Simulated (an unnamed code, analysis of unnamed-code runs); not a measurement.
## Li9S3N (Pm-3m): H_i (bond centre, by N), q = +1

How does the lattice of Li9S3N (Pm-3m) respond to H_i (bond centre, by N) at charge +1, and which states lie at the filling edge? The model is a cell of 104 host atoms with 1 H put in.

Method: plane-wave PAW DFT, PBEsol; relaxation and single points of a defect supercell at fixed charge in a uniform background, in the unnamed code.

## Step 1: The structure

The cell holds 105 atoms: 72 Li, 24 S, 8 N and 1 H. Its edges and angles: a = 10.909 Å, b = 10.909 Å, c = 10.909 Å, α = 90.0°, β = 90.0°, γ = 90.0°. It derives from Li9S3N (space group Pm-3m). Nearest the centre at fractional (0.554, 0.554, 0.554): H105 at 0.00 Å, N104 at 1.02 Å, Li93 at 1.03 Å, Li44 at 1.96 Å, Li69 at 1.96 Å, Li87 at 1.96 Å, Li60 at 2.58 Å, Li27 at 2.58 Å. The cell carries charge +1.

Known beforehand: the electronic dielectric constant, 4.54, and the static one, 11.18, from a response run on this crystal (DFPT, PBEsol) at that run's own cell.

The cell's shortest repeat is 10.9 Å.

## Step 2: Relaxing the atoms, PBEsol

Each atom starts 0.05 Å or so off its site in a random direction: a symmetric start keeps its symmetry, and would miss off-centre moves and Jahn–Teller distortions. Forces are taken at the zone centre alone. The cell holds 1 electron fewer than the neutral one, with a uniform background that keeps it neutral on the whole.

qp1.relax_smeared/input.yaml

```yaml
crystal:
  lattice:
    - [10.90945604, 0.0, 0.0]
    - [0.0, 10.90945604, 0.0]
    - [0.0, 0.0, 10.90945604]
  atoms:
    - { symbol: Li, position: [0.39151863, 0.10848137, 0.39151863] }
    - { symbol: Li, position: [0.10848137, 0.10848137, 0.10848137] }
    - { symbol: Li, position: [0.39151863, 0.39151863, 0.39151863] }
    - { symbol: Li, position: [0.10848137, 0.39151863, 0.10848137] }
    - { symbol: Li, position: [0.39151863, 0.10848137, 0.10848137] }
    - { symbol: Li, position: [0.39151863, 0.39151863, 0.10848137] }
    - { symbol: Li, position: [0.25, 0.25, 0.25] }
    - { symbol: Li, position: [0.10848137, 0.39151863, 0.39151863] }
    - { symbol: Li, position: [0.10848137, 0.10848137, 0.39151863] }
    - { symbol: S, position: [0.25, 0.25, 0.0] }
    - { symbol: S, position: [0.0, 0.25, 0.25] }
    - { symbol: S, position: [0.25, 0.0, 0.25] }
    - { symbol: "N", position: [0.0, 0.0, 0.0] }
    - { symbol: Li, position: [0.39151863, 0.10848137, 0.89151863] }
    - { symbol: Li, position: [0.10848137, 0.10848137, 0.60848137] }
    - { symbol: Li, position: [0.39151863, 0.39151863, 0.89151863] }
    - { symbol: Li, position: [0.10848137, 0.39151863, 0.60848137] }
    - { symbol: Li, position: [0.39151863, 0.10848137, 0.60848137] }
    - { symbol: Li, position: [0.39151863, 0.39151863, 0.60848137] }
    - { symbol: Li, position: [0.25, 0.25, 0.75] }
    - { symbol: Li, position: [0.10848137, 0.39151863, 0.89151863] }
    - { symbol: Li, position: [0.10848137, 0.10848137, 0.89151863] }
    - { symbol: S, position: [0.25, 0.25, 0.5] }
    - { symbol: S, position: [0.0, 0.25, 0.75] }
    - { symbol: S, position: [0.25, 0.0, 0.75] }
    - { symbol: "N", position: [0.0, 0.0, 0.5] }
    - { symbol: Li, position: [0.39151863, 0.60848137, 0.39151863] }
    - { symbol: Li, position: [0.10848137, 0.60848137, 0.10848137] }
    - { symbol: Li, position: [0.39151863, 0.89151863, 0.39151863] }
    - { symbol: Li, position: [0.10848137, 0.89151863, 0.10848137] }
    - { symbol: Li, position: [0.39151863, 0.60848137, 0.10848137] }
    - { symbol: Li, position: [0.39151863, 0.89151863, 0.10848137] }
    - { symbol: Li, position: [0.25, 0.75, 0.25] }
    - { symbol: Li, position: [0.10848137, 0.89151863, 0.39151863] }
    - { symbol: Li, position: [0.10848137, 0.60848137, 0.39151863] }
    - { symbol: S, position: [0.25, 0.75, 0.0] }
    - { symbol: S, position: [0.0, 0.75, 0.25] }
    - { symbol: S, position: [0.25, 0.5, 0.25] }
    - { symbol: "N", position: [0.0, 0.5, 0.0] }
    - { symbol: Li, position: [0.39151863, 0.60848137, 0.89151863] }
    - { symbol: Li, position: [0.10848137, 0.60848137, 0.60848137] }
    - { symbol: Li, position: [0.39151863, 0.89151863, 0.89151863] }
    - { symbol: Li, position: [0.10848137, 0.89151863, 0.60848137] }
    - { symbol: Li, position: [0.39151863, 0.60848137, 0.60848137] }
    - { symbol: Li, position: [0.39151863, 0.89151863, 0.60848137] }
    - { symbol: Li, position: [0.25, 0.75, 0.75] }
    - { symbol: Li, position: [0.10848137, 0.89151863, 0.89151863] }
    - { symbol: Li, position: [0.10848137, 0.60848137, 0.89151863] }
    - { symbol: S, position: [0.25, 0.75, 0.5] }
    - { symbol: S, position: [0.0, 0.75, 0.75] }
    - { symbol: S, position: [0.25, 0.5, 0.75] }
    - { symbol: "N", position: [0.0, 0.5, 0.5] }
    - { symbol: Li, position: [0.89151863, 0.10848137, 0.39151863] }
    - { symbol: Li, position: [0.60848137, 0.10848137, 0.10848137] }
    - { symbol: Li, position: [0.89151863, 0.39151863, 0.39151863] }
    - { symbol: Li, position: [0.60848137, 0.39151863, 0.10848137] }
    - { symbol: Li, position: [0.89151863, 0.10848137, 0.10848137] }
    - { symbol: Li, position: [0.89151863, 0.39151863, 0.10848137] }
    - { symbol: Li, position: [0.75, 0.25, 0.25] }
    - { symbol: Li, position: [0.60848137, 0.39151863, 0.39151863] }
    - { symbol: Li, position: [0.60848137, 0.10848137, 0.39151863] }
    - { symbol: S, position: [0.75, 0.25, 0.0] }
    - { symbol: S, position: [0.5, 0.25, 0.25] }
    - { symbol: S, position: [0.75, 0.0, 0.25] }
    - { symbol: "N", position: [0.5, 0.0, 0.0] }
    - { symbol: Li, position: [0.89151863, 0.10848137, 0.89151863] }
    - { symbol: Li, position: [0.60848137, 0.10848137, 0.60848137] }
    - { symbol: Li, position: [0.89151863, 0.39151863, 0.89151863] }
    - { symbol: Li, position: [0.60848137, 0.39151863, 0.60848137] }
    - { symbol: Li, position: [0.89151863, 0.10848137, 0.60848137] }
    - { symbol: Li, position: [0.89151863, 0.39151863, 0.60848137] }
    - { symbol: Li, position: [0.75, 0.25, 0.75] }
    - { symbol: Li, position: [0.60848137, 0.39151863, 0.89151863] }
    - { symbol: Li, position: [0.60848137, 0.10848137, 0.89151863] }
    - { symbol: S, position: [0.75, 0.25, 0.5] }
    - { symbol: S, position: [0.5, 0.25, 0.75] }
    - { symbol: S, position: [0.75, 0.0, 0.75] }
    - { symbol: "N", position: [0.5, 0.0, 0.5] }
    - { symbol: Li, position: [0.89151863, 0.60848137, 0.39151863] }
    - { symbol: Li, position: [0.60848137, 0.60848137, 0.10848137] }
    - { symbol: Li, position: [0.89151863, 0.89151863, 0.39151863] }
    - { symbol: Li, position: [0.60848137, 0.89151863, 0.10848137] }
    - { symbol: Li, position: [0.89151863, 0.60848137, 0.10848137] }
    - { symbol: Li, position: [0.89151863, 0.89151863, 0.10848137] }
    - { symbol: Li, position: [0.75, 0.75, 0.25] }
    - { symbol: Li, position: [0.60848137, 0.89151863, 0.39151863] }
    - { symbol: Li, position: [0.60848137, 0.60848137, 0.39151863] }
    - { symbol: S, position: [0.75, 0.75, 0.0] }
    - { symbol: S, position: [0.5, 0.75, 0.25] }
    - { symbol: S, position: [0.75, 0.5, 0.25] }
    - { symbol: "N", position: [0.5, 0.5, 0.0] }
    - { symbol: Li, position: [0.89151863, 0.60848137, 0.89151863] }
    - { symbol: Li, position: [0.60848137, 0.60848137, 0.60848137] }
    - { symbol: Li, position: [0.89151863, 0.89151863, 0.89151863] }
    - { symbol: Li, position: [0.60848137, 0.89151863, 0.60848137] }
    - { symbol: Li, position: [0.89151863, 0.60848137, 0.60848137] }
    - { symbol: Li, position: [0.89151863, 0.89151863, 0.60848137] }
    - { symbol: Li, position: [0.75, 0.75, 0.75] }
    - { symbol: Li, position: [0.60848137, 0.89151863, 0.89151863] }
    - { symbol: Li, position: [0.60848137, 0.60848137, 0.89151863] }
    - { symbol: S, position: [0.75, 0.75, 0.5] }
    - { symbol: S, position: [0.5, 0.75, 0.75] }
    - { symbol: S, position: [0.75, 0.5, 0.75] }
    - { symbol: "N", position: [0.5, 0.5, 0.5] }
    - { symbol: H, position: [0.554215, 0.554215, 0.554215] }
  host:
    repeats: [2, 2, 2]
    atoms:
      - { symbol: Li, position: [0.78303726, 0.21696274, 0.78303726] }
      - { symbol: Li, position: [0.21696274, 0.21696274, 0.21696274] }
      # ... 11 more atoms of the perfect host
total_charge: 1
basis:
  ecutwfc: 420
  xc_grid: 2
hamiltonian:
  xc: pbesol
kpoints:
  mp_grid: { grid: [1, 1, 1] }
scf:
  occupations: { method: fermi_dirac, width: 0.01 }
  max_iter: 60
output:
  forces: true
  charged_corrections:
    epsilon: 4.54
    static_epsilon: 11.18
    defect_position: [0.554215, 0.554215, 0.554215]
relax:
  f_tol: 0.01
  max_steps: 80
  random_displacement: { amplitude: 0.05, seed: 4768 }
checkpoint:
  write: "../qp1.relax_smeared.run"
  compress: false
  write_wavefunctions: true
  write_every: 100000
```

Started as:

```bash
> dft run input.yaml --threads 4 --pin off --max-ram 7536MiB --backend cpu --events-out ev --progress --plain --runs-dir out
```

Numbers of over 12 decimals in the logs are rounded to 6 here.

The log of the run:

```text
[... repeated set-up lines and file paths are left out, and long positions are rounded to six places ...]
Engine: dft, aarch64-unknown-linux-gnu
Pseudopotentials: kind: paw
Pseudopotential: Li, paw, valence charge 3, recommended cutoff 420 eV (normal), Li.paw
Pseudopotential: S, paw, valence charge 6, recommended cutoff 420 eV (normal), S.paw
Pseudopotential: N, paw, valence charge 5, recommended cutoff 420 eV (normal), N.paw
Pseudopotential: H, paw, valence charge 1, recommended cutoff 420 eV (normal), H.paw
Functional definition: PBEsol
  exchange = pbesol_x
  correlation = pbesol_c
Crystal: 105 atoms, lattice volume = 1298.402 Å³
Basis set: ecut = 420 eV, 25413 PW (Γ), exchange–correlation on 150×150×150 points (8 copies of the dense FFT grid, shifted against one another)
Bands: 305, of which v1, the nominal top of the filled ones, is band 200 counted from 1 (199 counted from 0)
Symmetry: 1 space group operations
k-points: 1
Non-local potential: Li, projectors of the file, l = 0: 3, l = 1: 2, l = 2: 1
Non-local potential: S, projectors of the file, l = 0: 2, l = 1: 2, l = 2: 2
Non-local potential: N, projectors of the file, l = 0: 2, l = 1: 2, l = 2: 1
Non-local potential: H, projectors of the file, l = 0: 2, l = 1: 1
PAW form: soft (Blöchl's): semilocal exchange-correlation on the pseudo side does not see the compensation charge
PAW frozen core: S, regenerated for the run's functional, and the local potential with it (the file was generated under x = pbe(κ = 0.804, μ = 0.219515), c = pbe(β = 0.066725))
PAW frozen core: N, regenerated for the run's functional, and the local potential with it (the file was generated under x = pbe(κ = 0.804, μ = 0.219515), c = pbe(β = 0.066725))
PAW one-centre angular grid: Li, 110 points (default); XC on 64 Gauss nodes
PAW one-centre angular grid: S, 110 points (default); XC on 64 Gauss nodes
PAW one-centre angular grid: N, 110 points (default); XC on 64 Gauss nodes
PAW one-centre angular grid: H, 110 points (default); XC on 64 Gauss nodes
Initial density: superposition of atomic densities (neutral atoms scaled as one to the charged cell's electrons: chi_scale 0, normalization atom), corrected by the library's trained network
Initial wavefunctions: pseudopotential atomic-orbital guess
Functional: x = pbesol(κ = 0.804, μ = 0.123457), c = pbesol(β = 0.046)
SCF iter   1: F=—  HF=-39009.682048 eV  |F-HF|=—  |Δ(HF+E_count)|=         —  Δρ=4.58e-3  dr2=4.70e-1  ethr=1.77e-3  ⟨swp⟩=7.0  Hψ=1442  notcnv=0  defer=72
preconditioner: auto → Resta (q_TF=auto, 2.242 Å⁻¹)  ε∞=3.5  [insulator: Δε(μ)=2.131 eV  Ē_g=10.414 eV  σ=0.010 eV  W_gap=1.00  n_scr=250 (ndim 8)  ℏωp=16.5 eV  f_vac=0.000  D(μ)=0.00/eV (n_scr^D=0)  ε∞_Penn≈3.5]
SCF iter   2: F=—  HF=-39009.543871 eV  |F-HF|=—  |Δ(HF+E_count)|=   1.38e-1  Δρ=1.97e-3  dr2=1.16e-1  ethr=1.18e-4  ⟨swp⟩=2.0  Hψ=483  notcnv=0  defer=100
SCF iter   3: F=—  HF=-39009.505559 eV  |F-HF|=—  |Δ(HF+E_count)|=   3.83e-2  Δρ=4.60e-4  dr2=8.34e-3  ethr=2.89e-5  ⟨swp⟩=3.0  Hψ=409  notcnv=0  defer=101
SCF iter   4: F=—  HF=-39009.502491 eV  |F-HF|=—  |Δ(HF+E_count)|=   3.07e-3  Δρ=1.20e-4  dr2=3.53e-4  ethr=2.08e-6  ⟨swp⟩=2.0  Hψ=483  notcnv=0  defer=101
SCF iter   5: F=—  HF=-39009.501445 eV  |F-HF|=—  |Δ(HF+E_count)|=   1.05e-3  Δρ=3.62e-5  dr2=2.06e-5  ethr=8.82e-8  ⟨swp⟩=2.0  Hψ=332  notcnv=0  defer=101
SCF iter   6: F=-39009.501442 eV  HF=-39009.501443 eV  |F-HF|=5.47e-7  |Δ(HF+E_count)|=   1.81e-6  Δρ=8.45e-6  dr2=1.12e-6  ethr=6.25e-10  ⟨swp⟩=4.0  Hψ=807  notcnv=0
SCF 1 converged in 6 iterations: F = -39009.501442 eV  dr2 = 1.12e-6
  greatest PAW one-centre occupation: 1.000 electrons in one spin orbital (limit 2), on the Li atom at site 92 (counted from 0), in its partial waves of l = 0
relax step   1: F+E_penalty+E_count = -39009.50144217 eV  Δ(F+E_penalty+E_count) = +0.000e0 eV  max|allowed force component| = 4.769e0 eV/Å  Δτ_max = 0.0000 Å  (6 SCF iters, dr2 threshold 2.50e-6 eV, accepted)
[... the SCF cycles and remarks between the steps are left out from here to the last step ...]
relax step   2: F+E_penalty+E_count = -39011.08883884 eV  Δ(F+E_penalty+E_count) = -1.587e0 eV  max|allowed force component| = 2.820e0 eV/Å  Δτ_max = 0.1512 Å  (6 SCF iters, dr2 threshold 1.00e-4 eV, accepted)
relax step   3: F+E_penalty+E_count = -39011.92799444 eV  Δ(F+E_penalty+E_count) = -8.392e-1 eV  max|allowed force component| = 1.939e0 eV/Å  Δτ_max = 0.2000 Å  (6 SCF iters, dr2 threshold 1.00e-4 eV, accepted)
relax step   4: F+E_penalty+E_count = -39012.24825545 eV  Δ(F+E_penalty+E_count) = -3.203e-1 eV  max|allowed force component| = 3.209e-1 eV/Å  Δτ_max = 0.1752 Å  (6 SCF iters, dr2 threshold 1.00e-4 eV, accepted)
relax step   5: F+E_penalty+E_count = -39012.28976870 eV  Δ(F+E_penalty+E_count) = -4.151e-2 eV  max|allowed force component| = 6.716e-1 eV/Å  Δτ_max = 0.2000 Å  (6 SCF iters, dr2 threshold 6.43e-6 eV, accepted)
relax step   6: F+E_penalty+E_count = -39012.34856247 eV  Δ(F+E_penalty+E_count) = -5.879e-2 eV  max|allowed force component| = 2.762e-1 eV/Å  Δτ_max = 0.2000 Å  (6 SCF iters, dr2 threshold 2.82e-5 eV, accepted)
relax step   7: F+E_penalty+E_count = -39012.40536935 eV  Δ(F+E_penalty+E_count) = -5.681e-2 eV  max|allowed force component| = 2.951e-1 eV/Å  Δτ_max = 0.2000 Å  (6 SCF iters, dr2 threshold 1.29e-5 eV, accepted)
relax step   8: F+E_penalty+E_count = -39012.42927179 eV  Δ(F+E_penalty+E_count) = -2.390e-2 eV  max|allowed force component| = 1.564e-2 eV/Å  Δτ_max = 0.1299 Å  (6 SCF iters, dr2 threshold 1.47e-5 eV, accepted)
relax step   9: F+E_penalty+E_count = -39012.42927182 eV  Δ(F+E_penalty+E_count) = -2.815e-8 eV  max|allowed force component| = 1.571e-2 eV/Å  Δτ_max = 0.0000 Å  (6 SCF iters, accepted)
SCF iter   1: F=—  HF=-39012.431045 eV  |F-HF|=—  |Δ(HF+E_count)|=         —  Δρ=2.45e-4  dr2=5.39e-4  ethr=2.09e-6  ⟨swp⟩=6.0  Hψ=776  notcnv=0  defer=84
SCF iter   2: F=—  HF=-39012.431015 eV  |F-HF|=—  |Δ(HF+E_count)|=   2.98e-5  Δρ=1.31e-4  dr2=1.55e-4  ethr=1.35e-7  ⟨swp⟩=2.0  Hψ=414  notcnv=0  defer=84
SCF iter   3: F=—  HF=-39012.431001 eV  |F-HF|=—  |Δ(HF+E_count)|=   1.37e-5  Δρ=1.11e-5  dr2=2.34e-6  ethr=3.88e-8  ⟨swp⟩=2.0  Hψ=384  notcnv=0  defer=84
SCF iter   4: F=—  HF=-39012.429707 eV  |F-HF|=—  |Δ(HF+E_count)|=   1.29e-3  Δρ=4.13e-6  dr2=2.24e-7  ethr=5.85e-10  ⟨swp⟩=2.0  Hψ=404  notcnv=0  defer=84
iter 5 did not close the SCF: its close was put off for the readings that it lacked (scf_convergence_deferred on its scf_iter line)
SCF iter   5: F=-39012.429707 eV  HF=-39012.429707 eV  |F-HF|=6.76e-9  |Δ(HF+E_count)|=   7.79e-8  Δρ=8.14e-7  dr2=1.38e-8  ethr=5.60e-11  ⟨swp⟩=2.0  Hψ=404  notcnv=0  defer=84
SCF iter   6: F=-39012.429707 eV  HF=-39012.429707 eV  |F-HF|=2.47e-10  |Δ(HF+E_count)|=   1.86e-9  Δρ=2.58e-7  dr2=1.09e-9  ethr=3.45e-12  ⟨swp⟩=1.0  Hψ=711  notcnv=0
SCF 10 converged in 6 iterations: F = -39012.429707 eV  dr2 = 1.09e-9
relax step  10: F+E_penalty+E_count = -39012.42970702 eV  Δ(F+E_penalty+E_count) = -4.352e-4 eV  max|allowed force component| = 2.910e-3 eV/Å  Δτ_max = 0.0130 Å  (6 SCF iters, accepted)
NSCF: frozen V_eff on 1 k-points
the band table was solved once a step of the walk had ended and its energy, with any forces and stress, was formed, with the checks that follow a solve (1233 applications of the Hamiltonian). They found nothing against the state; [...]
SCF converged after 6 iterations
Free energy (F): -39012.429707 eV
Harris-Foulkes:  -39012.429707 eV  (|F-HF|=2.47e-10)
Internal energy: -39012.429707 eV  (E = F + TS)
E sigma→0 (E₀):  -39012.429707 eV
Fermi energy:    4.903509 eV
--- Per-component energies (eV) ---
  E_band       = -5951.514548
  E_kinetic    = 5264.652026
  E_local      = -12739.199329  (includes V_loc(G=0)·N_el)
  E_nonlocal   = -1334.411321
  E_hartree    = 3871.365499
  E_xc         = -3603.764691
  E_vxc        = -3771.925671  (∫ρ·V_xc dr)
  E_paw        = -16411.563754  (= ΣΔE_a)
  E_vpaw       = -1113.362019  (= ΣTr[D̂ρ^β])
  E_aug_tail   = 0.000824  (compensation charges beyond the density's cutoff)
  E_ewald      = -14061.220534
  E_core_change = 1.711574  (= ΣΔE_core)
  E_smearing   = -0.000000  (= −TS)
  E_closure    = 0.000000  (closes the sum)
  E_deformation_potential = 14.067355  (in the stress; not in F)
  Σ components = -39012.429707   (vs F -39012.429707, Δ=0.00e0)
--- Forces (eV/Å), atoms counted from 1 ---
  atom   1  Li     0.00061707    -0.00025236    -0.00025108
  atom   2  Li    -0.00041643     0.00009984     0.00010410
  atom   3  Li     0.00019823    -0.00085028    -0.00088428
  [... 15 atoms left out ...]
  atom  19  Li     0.00095025    -0.00099902     0.00091716
  [... 7 atoms left out ...]
  atom  27  Li     0.00090061     0.00085067    -0.00097651
  [... 16 atoms left out ...]
  atom  44  Li     0.00022193     0.00102659     0.00098068
  [... 15 atoms left out ...]
  atom  60  Li     0.00009902    -0.00117290    -0.00110644
  [... 8 atoms left out ...]
  atom  69  Li     0.00006135    -0.00079873     0.00099005
  [... 17 atoms left out ...]
  atom  87  Li     0.00013991     0.00090567    -0.00061608
  [... 5 atoms left out ...]
  atom  93  Li    -0.00075409    -0.00008447    -0.00000988
  [... 10 atoms left out ...]
  atom 104  N     -0.00291029     0.00022865     0.00022909
  atom 105  H      0.00130190    -0.00106450    -0.00106002
  max |Σ_I F_I| component: 1.35e-5 eV/Å
--- Charged-cell corrections in eV (Makov–Payne, q = +1.000 e, ε = 11.180) ---
  F (periodic)     = -39012.429707  (uncorrected; the corrections below are reported, never added to it)
  E_corr1          = +0.167487  (monopole, q²α_M/2εL)
  F Makov-Payne    = -39012.262220  (F + E_corr1; no measured alignment; for a localised charge, not one spread in a band: unchecked)
  no potential alignment in this run, which stands beside a crystal: run the host's input off dft write-host-input, and read the two finished runs by dft place-levels (neither reads a slab, a wire or a sheet, whose cell leaves a vacuum)
--- Band table (eV) ---
  k-point 0: bands = ["-41.5280", "-41.5279", "-41.5278", "-41.5277", [... 297 left out ...] "11.3686", "11.3771", "11.4144", "11.4144"]
--- Relaxed structure (10 steps of the walk, 10 accepted, 0 SCFs on fresh bases) ---
  F+E_penalty+E_count = -39012.42970702 eV   max|allowed force component| = 2.910e-3 eV/Å
  atoms:
    - { symbol: Li, position: [0.390717, 0.108378, 0.391775] }
    - { symbol: Li, position: [0.108573, 0.108587, 0.108410] }
    - { symbol: Li, position: [0.389373, 0.387158, 0.386977] }
    [... 15 atoms left out ...]
    - { symbol: Li, position: [0.389308, 0.387169, 0.613580] }
    [... 7 atoms left out ...]
    - { symbol: Li, position: [0.389310, 0.613763, 0.386991] }
    [... 16 atoms left out ...]
    - { symbol: Li, position: [0.389386, 0.613761, 0.613584] }
    [... 15 atoms left out ...]
    - { symbol: Li, position: [0.612410, 0.378354, 0.378173] }
    [... 8 atoms left out ...]
    - { symbol: Li, position: [0.612382, 0.378289, 0.622441] }
    [... 17 atoms left out ...]
    - { symbol: Li, position: [0.612381, 0.622620, 0.378106] }
    [... 5 atoms left out ...]
    - { symbol: Li, position: [0.612510, 0.622730, 0.622549] }
    [... 10 atoms left out ...]
    - { symbol: N, position: [0.499287, 0.500454, 0.500273] }
    - { symbol: H, position: [0.594877, 0.500591, 0.500411] }
```

Run time: 71 s. Hardware: 4 threads of Arm Neoverse V2, shared host; peak memory 1.5 GiB; 4.5 min of CPU time.

Relaxation path:

| step | energy less that of the first step (eV) | largest force component (eV/Å) |
| --- | --- | --- |
| 1 | 0.0000 | 4.7689 |
| 2 | -1.5874 | 2.8197 |
| 3 | -2.4266 | 1.9391 |
| 4 | -2.7468 | 0.3209 |
| 5 | -2.7883 | 0.6716 |
| 6 | -2.8471 | 0.2762 |
| 7 | -2.9039 | 0.2951 |
| 8 | -2.9278 | 0.0156 |
| 9 | -2.9278 | 0.0157 |
| 10 | -2.9283 | 0.0029 |

The atoms that moved most (Å, from the sites as typed, ahead of the random displacement, the mean shift of all atoms taken out):

| atom | dx | dy | dz | length |
| --- | --- | --- | --- | --- |
| H105 | 0.441 | -0.584 | -0.584 | 0.937 |
| Li93 | 0.041 | 0.156 | 0.156 | 0.224 |
| Li87 | 0.040 | 0.155 | -0.144 | 0.215 |
| Li69 | 0.040 | -0.144 | 0.155 | 0.215 |
| Li60 | 0.040 | -0.143 | -0.143 | 0.206 |
| Li98 | 0.072 | 0.081 | 0.081 | 0.136 |
| Li72 | 0.071 | -0.068 | 0.079 | 0.127 |
| Li85 | 0.071 | 0.079 | -0.068 | 0.127 |

The largest force component ends at 0.0029 eV/Å, within the tolerance of 0.01 eV/Å. The energy fell by 2.93 eV, counted from the randomly displaced start.

Neighbours of H105 at the end:

| atom | distance (Å) |
| --- | --- |
| N104 | 1.043 |
| Li93 | 1.894 |
| Li69 | 1.894 |
| Li87 | 1.894 |
| Li60 | 1.896 |
| Li44 | 2.842 |
| Li27 | 2.843 |
| Li19 | 2.843 |
| Li3 | 2.844 |

[end of part 1 of 2]

[Logs are printed without paths, hosts, clocks, repeated set-up lines and the standing remarks that a program may print on its own settings, such as how far it seeks lower states.]

[Hosts, paths, dates, database ids (printed as entryN), source tags and the programs' standing remarks are cut or masked in the printed files.]

[A defect's name tells the site on which it was built; relaxed atoms can leave that site.]

[For some hosts the program warned that the k-mesh of the response run may be too coarse for force constants and the static dielectric constant; such warnings are not shown here.]
